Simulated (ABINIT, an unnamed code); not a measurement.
**How the form of the self-energy moves the gap of H6PbCBr3N (Pm)**

How much does the gap of H6PbCBr3N (Pm) depend on the approximation to the self-energy?

Method: PBEsol and many-body steps on it, plane waves, in ABINIT 10.8.3.

**1. Set-up**

The structure is monoclinic, space group Pm (No. 6). The conventional cell has a = 6.039 Å, b = 6.060 Å, c = 6.128 Å, α = 90.00°, β = 90.07°, γ = 90.00°. Nearest to H lie 1 N at 1.04 Å. H has 1 C at 1.09 Å nearest. H has 1 C at 1.10 Å nearest. Nearest to Pb lie 6 Br at 2.98 to 3.11 Å. C has 3 H at 1.09 to 1.10 Å and 1 N at 1.49 Å nearest. Farther neighbours and most contacts between anions are not listed.

Coordinates:

```cif
data_structure
_symmetry_space_group_name_H-M 'P 1'
_symmetry_Int_Tables_number 1
_cell_length_a 6.0385
_cell_length_b 6.0597
_cell_length_c 6.1282
_cell_angle_alpha 90.000
_cell_angle_beta 90.072
_cell_angle_gamma 90.000
_cell_volume 224.24
loop_
_atom_site_label
_atom_site_type_symbol
_atom_site_fract_x
_atom_site_fract_y
_atom_site_fract_z
_atom_site_occupancy
H1 H 0.21826 0.86210 0.96819 1
H2 H 0.17779 0.00000 0.19864 1
H3 H 0.82510 0.85194 0.06162 1
H4 H 0.86934 0.00000 0.81171 1
H5 H 0.82510 0.14806 0.06162 1
H6 H 0.21826 0.13790 0.96819 1
Pb7 Pb 0.47527 0.50000 0.47799 1
C8 C 0.89731 0.00000 0.98852 1
Br9 Br 0.43003 0.50000 0.97275 1
Br10 Br 0.43485 0.00000 0.51271 1
Br11 Br 0.96654 0.50000 0.44074 1
N12 N 0.14061 0.00000 0.03247 1
```

The cell and positions are those that the Materials Project relaxed with its own functionals (PBE, PBE+U or r2SCAN), kept fixed. Spin-orbit coupling is left out unless a step names it.

**2. Empty states on the mesh, 2×2×2 mesh, 337 bands**

This step: ABINIT 10.8.3; DFT, PBEsol, plane waves, norm-conserving pseudopotentials.

The sums over transitions need many empty states on a uniform mesh; this step solves for them.

run.abi

```
acell 3*1.0 Angstrom
rprim 
  6.038531000000 -0.000000000000 -0.000000000000
  -0.000000000000 6.059680000000 0.000000000000
  -0.007679000000 0.000000000000 6.128174000000
ntypat 5
znucl 1 82 6 35 7
natom 12
typat 1 1 1 1 1 1 2 3 4 4 4 5
xred 
  0.218258000000 0.862101000000 0.968190000000
  0.177786000000 0.000000000000 0.198636000000
  0.825095000000 0.851944000000 0.061619000000
  0.869341000000 0.000000000000 0.811715000000
  0.825095000000 0.148056000000 0.061619000000
  0.218258000000 0.137899000000 0.968190000000
  0.475266000000 0.500000000000 0.477994000000
  0.897311000000 0.000000000000 0.988520000000
  0.430028000000 0.500000000000 0.972748000000
  0.434852000000 0.000000000000 0.512708000000
  0.966538000000 0.500000000000 0.440736000000
  0.140606000000 0.000000000000 0.032465000000
pp_dirpath "pseudos"
pseudos "H.upf, Pb.upf, C.upf, Br.upf, N.upf"
ecut 37
ngkpt 2 2 2
nshiftk 1
shiftk 0 0 0
kptopt 1
chksymbreak 0
iscf -2
irdden 1
istwfk *1
nband 337
nbdbuf 30
tolwfr 1e-09
nstep 60
prtvol 0
indata_prefix "in"
outdata_prefix "out"
tmpdata_prefix "tmp"
```

Command:

```
> OMP_NUM_THREADS=1 mpirun -n 4 abinit run.abi > log
```

Numbers of over 12 decimals in the logs are rounded to 6 here.

What it wrote:

```text
.Version 10.8.3 of ABINIT. v10.8.2 released Aug 2026.

 Symmetries : space group Pm (#  6); Bravais mP (primitive monocl.)
[... echo of the input left out ...]
== DATASET  1 ==================================================================
-   mpi_nproc: 4, omp_nthreads: 1 (-1 if OMP is not activated)

--- !DatasetInfo
iteration_state: {dtset: 1, }
dimensions: {natom: 12, nkpt: 8, mband: 337, nsppol: 1, nspinor: 1, nspden: 1, mpw: 16306, }
cutoff_energies: {ecut:  37.0, pawecutdg:  -1.0, }
[...]
2.36732    2.37062    2.37403    2.38098    2.38361    2.38759    2.38946    2.39103
   2.39245    2.39397    2.40521    2.40653    2.41409    2.41844    2.42166    2.42721
   2.43124
 prteigrs : prtvol=0 or 1, do not print more k-points.

== END DATASET(S) ==============================================================
================================================================================

 -outvars: echo values of variables after computation  --------
            nband         337
             nkpt           8
          spgroup           6
 [... the other variables as echoed above ...]

 Calculation completed.
```

The job ended after 11 min (4 MPI ranks of Arm Neoverse V2, shared host; peak memory 1.2 GiB; 46 min of CPU time).

This step gave:

```yaml
gap: 2.005 eV
k_of_the_valence_top: 0.5, 0.5, 0.5
k_of_the_conduction_bottom: 0.5, 0.5, 0.5
least_direct_gap: 2.005 eV
k_points_computed: 8
lowest_point_of_the_top_converged_band_above_the_valence_top: 59.7951 eV
```

On this mesh the gap is 2.005 eV.

The density comes from a self-consistent run that is not shown.

**3. Screening, 2×2×2 mesh, 151 bands, screening to 98 eV**

The RPA dielectric matrix is built and inverted for each q.

This step: RPA screening on PBEsol, plane waves, norm-conserving pseudopotentials.

Edit run.abi of step 2 so:

```diff
@@ -30,10 +30,11 @@
 chksymbreak 0
-iscf -2
-irdden 1
 istwfk *1
-nband 337
-nbdbuf 30
-tolwfr 1e-09
-nstep 60
-prtvol 0
+occopt 1
+irdwfk 1
+optdriver 3
+nband 151
+ecuteps 3.6
+inclvkb 2
+awtr 1
+symchi 1
 indata_prefix "in"
```

What it wrote:

```text
.Version 10.8.3 of ABINIT. v10.8.2 released Aug 2026.

 Symmetries : space group Pm (#  6); Bravais mP (primitive monocl.)
[... echo of the input left out ...]
== DATASET  1 ==================================================================
-   mpi_nproc: 4, omp_nthreads: 1 (-1 if OMP is not activated)

--- !DatasetInfo
iteration_state: {dtset: 1, }
dimensions: {natom: 12, nkpt: 8, mband: 151, nsppol: 1, nspinor: 1, nspden: 1, mpw: 16306, }
cutoff_energies: {ecut:  37.0, pawecutdg:  -1.0, }
electrons: {nelect:   8.80000000E+01, charge:   0.00000000E+00, occopt:   1.00000000E+00, tsmear:   1.00000000E-02, }

 SCREENING: Calculation of the susceptibility and dielectric matrices

 Based on a program developped by R.W. Godby, V. Olevano, G. Onida, and L. Reining.
 Incorporated in ABINIT by V. Olevano, G.-M. Rignanese, and M. Torrent.
.Using double precision arithmetic ; gwpc =  8

[... cell and pseudopotentials left out ...]
--------------------------------------------------------------------------------

 ==== K-mesh for the wavefunctions ====
 Number of points in the irreducible wedge :     8
[... list of points left out ...]
 Together with  2 symmetry operations and time-reversal symmetry
 yields     8 points in the full Brillouin Zone.

 ==== Q-mesh for the screening function ====
 Number of points in the irreducible wedge :     8
[... list of points left out ...]
 Together with  2 symmetry operations and time-reversal symmetry
 yields     8 points in the full Brillouin Zone.

 setmesh: FFT mesh size selected  =    45x   45x   45
          total number of points  =        91125

 vcoul_init : cutoff-mode = AUXILIARY_FUNCTION
 q-points for optical limit:   1
     1)      0.000010    0.000020    0.000030

- screening: taking advantage of time-reversal symmetry
- Maximum band index for partially occupied states nbvw = 44
- Remaining bands to be divided among processors   nbcw = 107
- Number of bands treated by each node ~26

 Number of electrons calculated from density =   88.0000; Expected =   88.0000
 average of density, n =  0.058153
 r_s =    1.6012
 omega_plasma =   23.2618 [eV]

 calculating chi0 at frequencies [eV] :
  1    0.000000E+00    0.000000E+00
  2    0.000000E+00    2.326176E+01

--------------------------------------------------------------------------------
  q-point number  1        q = ( 0.000000, 0.000000, 0.000000) [r.l.u.]
--------------------------------------------------------------------------------
[... chi0 elements left out ...]
 For q-point:  0.000010 0.000020 0.000030
  dielectric constant =   6.4272
  dielectric constant without local fields =   7.3406

  Average fulfillment of the sum rule on Im[epsilon] for q-point    1 :     41.46  [%]
[... wings left out ...]
  q-point number  2        q = ( 0.500000, 0.000000, 0.000000) [r.l.u.]
--------------------------------------------------------------------------------
[... chi0 elements left out ...]
  Average fulfillment of the sum rule on Im[epsilon] for q-point    2 :     46.66  [%]

 [... 6 further q-points ...]
```

The job ended after 3.8 min (4 MPI ranks; peak memory 4.8 GiB).

Numbers from this step:

```yaml
eps_infinity_with_local_fields_on_this_mesh_along_the_program_s_q_direction: 6.427
the_same_without_local_fields: 7.341
plasma_frequency: 23.26 eV
plane_waves_in_the_screening_matrix: 469
```

Local fields lower ε∞ by 12 %. On a Γ-centred mesh this coarse the value itself is usually too large, while a short band sum pulls it down.

**4. G0W0, Godby-Needs plasmon pole**

The self-energy is evaluated for the states that the input lists, and the levels follow from it, in one-shot runs by the linearised quasiparticle equation.

This step: G0W0 on PBEsol, plane waves, norm-conserving pseudopotentials.

Edit run.abi of step 3 so:

```diff
@@ -33,8 +33,17 @@
 irdwfk 1
-optdriver 3
+optdriver 4
 nband 151
+gwcalctyp 0
+ecutsigx 37
+symsigma 1
+nkptgw 2
+kptgw 
+  0.5000000000 0.5000000000 0.5000000000
+  0.0000000000 0.0000000000 0.0000000000
+bdgw 
+  43 46
+  43 46
 ecuteps 3.6
-inclvkb 2
-awtr 1
-symchi 1
+irdscr 1
+ppmodel 1
 indata_prefix "in"
```

What it wrote:

```text
.Version 10.8.3 of ABINIT. v10.8.2 released Aug 2026.

 Symmetries : space group Pm (#  6); Bravais mP (primitive monocl.)
[... echo of the input left out ...]
== DATASET  1 ==================================================================
-   mpi_nproc: 4, omp_nthreads: 1 (-1 if OMP is not activated)

--- !DatasetInfo
iteration_state: {dtset: 1, }
dimensions: {natom: 12, nkpt: 8, mband: 151, nsppol: 1, nspinor: 1, nspden: 1, mpw: 16306, }
cutoff_energies: {ecut:  37.0, pawecutdg:  -1.0, }
electrons: {nelect:   8.80000000E+01, charge:   0.00000000E+00, occopt:   1.00000000E+00, tsmear:   1.00000000E-02, }

 SIGMA: Calculation of the GW corrections

 Based on a program developped by R.W. Godby, V. Olevano, G. Onida, and L. Reining.
 Incorporated in ABINIT by V. Olevano, G.-M. Rignanese, and M. Torrent.
.Using double precision arithmetic ; gwpc =  8

[... cell and pseudopotentials left out ...]
--------------------------------------------------------------------------------

 ==== K-mesh for the wavefunctions ====
 Number of points in the irreducible wedge :     8
[... list of points left out ...]
 Together with  2 symmetry operations and time-reversal symmetry
 yields     8 points in the full Brillouin Zone.

 ==== Q-mesh for screening function ====
 Number of points in the irreducible wedge :     8
[... list of points left out ...]
 Together with  2 symmetry operations and time-reversal symmetry
 yields     8 points in the full Brillouin Zone.

 vcoul_init : cutoff-mode = AUXILIARY_FUNCTION
 q-points for optical limit:   1
     1)      0.000010    0.000020    0.000030
 setmesh: FFT mesh size selected  =    64x   64x   64
          total number of points  =       262144

 Number of electrons calculated from density =   88.0000; Expected =   88.0000
 average of density, n =  0.058153
 r_s =    1.6012
 omega_plasma =   23.2618 [eV]

 === KS Band Gaps ===
  >>>> For spin  1
   Minimum direct gap =   2.0047 [eV], located at k-point      :   0.5000  0.5000  0.5000
   Fundamental gap    =   2.0047 [eV], Top of valence bands at :   0.5000  0.5000  0.5000
                                       Bottom of conduction at :   0.5000  0.5000  0.5000
 SIGMA fundamental parameters:
 PLASMON POLE MODEL  1
 number of plane-waves for SigmaX                16279
 number of plane-waves for SigmaC and W            469
 number of plane-waves for wavefunctions         16279
 number of bands                                   151
 number of independent spin polarizations            1
 number of spinorial components                      1
 number of k-points in IBZ                           8
 number of q-points in IBZ                           8
 number of symmetry operations                       2
 number of k-points in BZ                            8
 number of q-points in BZ                            8
 number of frequencies for dSigma/dE                 9
 frequency step for dSigma/dE [eV]                0.25
 number of omega for Sigma on real axis              0
 max omega for Sigma on real axis  [eV]           0.00
 zcut for avoiding poles [eV]                     0.10

 EPSILON^-1 parameters (SCR file):
 dimension of the eps^-1 matrix on file            469
 dimension of the eps^-1 matrix used               469
 number of plane-waves for wavefunctions         16279
 number of bands                                   151
 number of q-points in IBZ                           8
 number of frequencies                               2
 number of real frequencies                          1
 number of imag frequencies                          1

 matrix elements of self-energy operator (all in [eV])

 Perturbative Calculation

--- !SelfEnergy_ee
iteration_state: {dtset: 1, }
kpoint     : [   0.500,    0.500,    0.500, ]
spin       : 1
KS_gap     :    2.005
QP_gap     :    3.840
Delta_QP_KS:    1.835
data: !SigmaeeData |
     Band     E0 <VxcDFT>   SigX SigC(E0)      Z dSigC/dE  Sig(E)    E-E0       E
       43  -0.462 -14.394 -19.340   3.113   0.788  -0.270 -15.837  -1.443  -1.905
       44   0.350 -15.279 -18.521   2.174   0.801  -0.248 -16.135  -0.856  -0.506
       45   2.354 -10.622  -6.649  -2.777   0.819  -0.222  -9.643   0.980   3.334
       46   2.367 -10.597  -6.591  -2.787   0.819  -0.221  -9.598   0.999   3.366

--- !SelfEnergy_ee
iteration_state: {dtset: 1, }
kpoint     : [   0.000,    0.000,    0.000, ]
spin       : 1
KS_gap     :    5.072
QP_gap     :    7.152
Delta_QP_KS:    2.080
data: !SigmaeeData |
     Band     E0 <VxcDFT>   SigX SigC(E0)      Z dSigC/dE  Sig(E)    E-E0       E
       43  -0.683 -14.002 -18.932   3.118   0.785  -0.273 -15.425  -1.423  -2.107
       44  -0.665 -14.012 -18.929   3.117   0.785  -0.274 -15.425  -1.413  -2.078
       45   4.408  -7.707  -3.909  -3.004   0.841  -0.190  -7.040   0.667   5.075
       46   5.519 -11.746  -7.688  -2.979   0.804  -0.244 -10.879   0.867   6.386

== END DATASET(S) ==============================================================
================================================================================

 -outvars: echo values of variables after computation  --------
           etotal      0.0000000000E+00
            nband         151
             nkpt           8
          spgroup           6
 [... the other variables as echoed above ...]

 Calculation completed.
```

Elapsed: 29 s, on 4 MPI ranks; peak memory 2.8 GiB.

This step gave:

| Quantity | Value |
| --- | --- |
| G0W0 gap on the points computed | 3.84 eV |
| starting gap on the mesh | 2.005 eV |
| k of the valence top | 0.5, 0.5, 0.5 |
| k of the conduction bottom | 0.5, 0.5, 0.5 |
| Z at the valence top | 0.801 |
| Z at the conduction bottom | 0.819 |
| least direct G0W0 gap on the computed points | 3.84 eV |

The gap on the mesh goes from 2.00 eV to 3.84 eV, a correction of +1.84 eV.

**5. G0W0, Hybertsen-Louie plasmon pole**

Edit run.abi of step 4 so:

```diff
@@ -47,3 +47,3 @@
 irdscr 1
-ppmodel 1
+ppmodel 2
 indata_prefix "in"
```

What it wrote:

```text
.Version 10.8.3 of ABINIT. v10.8.2 released Aug 2026.

 Symmetries : space group Pm (#  6); Bravais mP (primitive monocl.)
[... echo of the input left out ...]
== DATASET  1 ==================================================================
-   mpi_nproc: 4, omp_nthreads: 1 (-1 if OMP is not activated)

--- !DatasetInfo
iteration_state: {dtset: 1, }
dimensions: {natom: 12, nkpt: 8, mband: 151, nsppol: 1, nspinor: 1, nspden: 1, mpw: 16306, }
cutoff_energies: {ecut:  37.0, pawecutdg:  -1.0, }
electrons: {nelect:   8.80000000E+01, charge:   0.00000000E+00, occopt:   1.00000000E+00, tsmear:   1.00000000E-02, }

 SIGMA: Calculation of the GW corrections

 Based on a program developped by R.W. Godby, V. Olevano, G. Onida, and L. Reining.
 Incorporated in ABINIT by V. Olevano, G.-M. Rignanese, and M. Torrent.
.Using double precision arithmetic ; gwpc =  8

[... cell and pseudopotentials left out ...]
--------------------------------------------------------------------------------

 ==== K-mesh for the wavefunctions ====
 Number of points in the irreducible wedge :     8
[... list of points left out ...]
 Together with  2 symmetry operations and time-reversal symmetry
 yields     8 points in the full Brillouin Zone.

 ==== Q-mesh for screening function ====
 Number of points in the irreducible wedge :     8
[... list of points left out ...]
 Together with  2 symmetry operations and time-reversal symmetry
 yields     8 points in the full Brillouin Zone.

 vcoul_init : cutoff-mode = AUXILIARY_FUNCTION
 q-points for optical limit:   1
     1)      0.000010    0.000020    0.000030
 setmesh: FFT mesh size selected  =    64x   64x   64
          total number of points  =       262144

 Number of electrons calculated from density =   88.0000; Expected =   88.0000
[...]
number of omega for Sigma on real axis              0
 max omega for Sigma on real axis  [eV]           0.00
 zcut for avoiding poles [eV]                     0.10

 EPSILON^-1 parameters (SCR file):
 dimension of the eps^-1 matrix on file            469
 dimension of the eps^-1 matrix used               469
 number of plane-waves for wavefunctions         16279
 number of bands                                   151
 number of q-points in IBZ                           8
 number of frequencies                               2
 number of real frequencies                          1
 number of imag frequencies                          1

 matrix elements of self-energy operator (all in [eV])

 Perturbative Calculation

--- !SelfEnergy_ee
iteration_state: {dtset: 1, }
kpoint     : [   0.500,    0.500,    0.500, ]
spin       : 1
KS_gap     :    2.005
QP_gap     :    3.876
Delta_QP_KS:    1.871
data: !SigmaeeData |
     Band     E0 <VxcDFT>   SigX SigC(E0)      Z dSigC/dE  Sig(E)    E-E0       E
       43  -0.462 -14.394 -19.340   2.988   0.861  -0.162 -16.079  -1.685  -2.147
       44   0.350 -15.279 -18.521   2.097   0.868  -0.151 -16.274  -0.995  -0.645
       45   2.354 -10.622  -6.649  -2.976   0.878  -0.139  -9.746   0.877   3.231
[...]
--- !SelfEnergy_ee
iteration_state: {dtset: 1, }
kpoint     : [   0.000,    0.000,    0.000, ]
spin       : 1
KS_gap     :    5.072
QP_gap     :    7.323
Delta_QP_KS:    2.251
data: !SigmaeeData |
     Band     E0 <VxcDFT>   SigX SigC(E0)      Z dSigC/dE  Sig(E)    E-E0       E
[...]
45   4.408  -7.707  -3.909  -3.159   0.891  -0.123  -7.138   0.569   4.977
       46   5.519 -11.746  -7.688  -2.973   0.873  -0.145 -10.799   0.947   6.466

== END DATASET(S) ==============================================================
================================================================================

 -outvars: echo values of variables after computation  --------
           etotal      0.0000000000E+00
            nband         151
             nkpt           8
          spgroup           6
 [... the other variables as echoed above ...]

 Calculation completed.
```

The job ended after 28 s (4 MPI ranks; peak memory 2.8 GiB; 1.9 min of CPU time).

Numbers from this step:

| Quantity | Value |
| --- | --- |
| G0W0 gap on the points computed | 3.876 eV |
| starting gap on the mesh | 2.005 eV |
| k of the valence top | 0.5, 0.5, 0.5 |
| k of the conduction bottom | 0.5, 0.5, 0.5 |
| Z at the valence top | 0.868 |
| Z at the conduction bottom | 0.878 |
| least direct G0W0 gap on the computed points | 3.876 eV |

Against G0W0 in ABINIT (2×2×2 mesh, 151 bands, screening to 98 eV, Godby-Needs plasmon pole), the gap moves by +0.036 eV.

(Part 1 of 2 ends here.)

[Paths, hosts, dates, memory and timing lines, banners, echoed tables and standing remarks are left out of the program output.]

[Logs are printed without paths, hosts, clocks, repeated set-up lines and the standing remarks that a program may print on its own settings, such as how far it seeks lower states.]

[Runs of the session that timed out or met a known fault of the program may be left out.]

[Hosts, paths, dates, database ids (printed as entryN), source tags and the programs' standing remarks are cut or masked in the printed files.]

[G0W0 gaps are taken among the corrected bands and points alone; a level outside them can change the order at an edge.]

[Where the unnamed code stands beside ABINIT at settings called matched, ABINIT's density can come from a denser mesh and the files from another edition; pairs whose starting gaps differed by over 0.03 eV were left out, so agreement reads better than it is.]
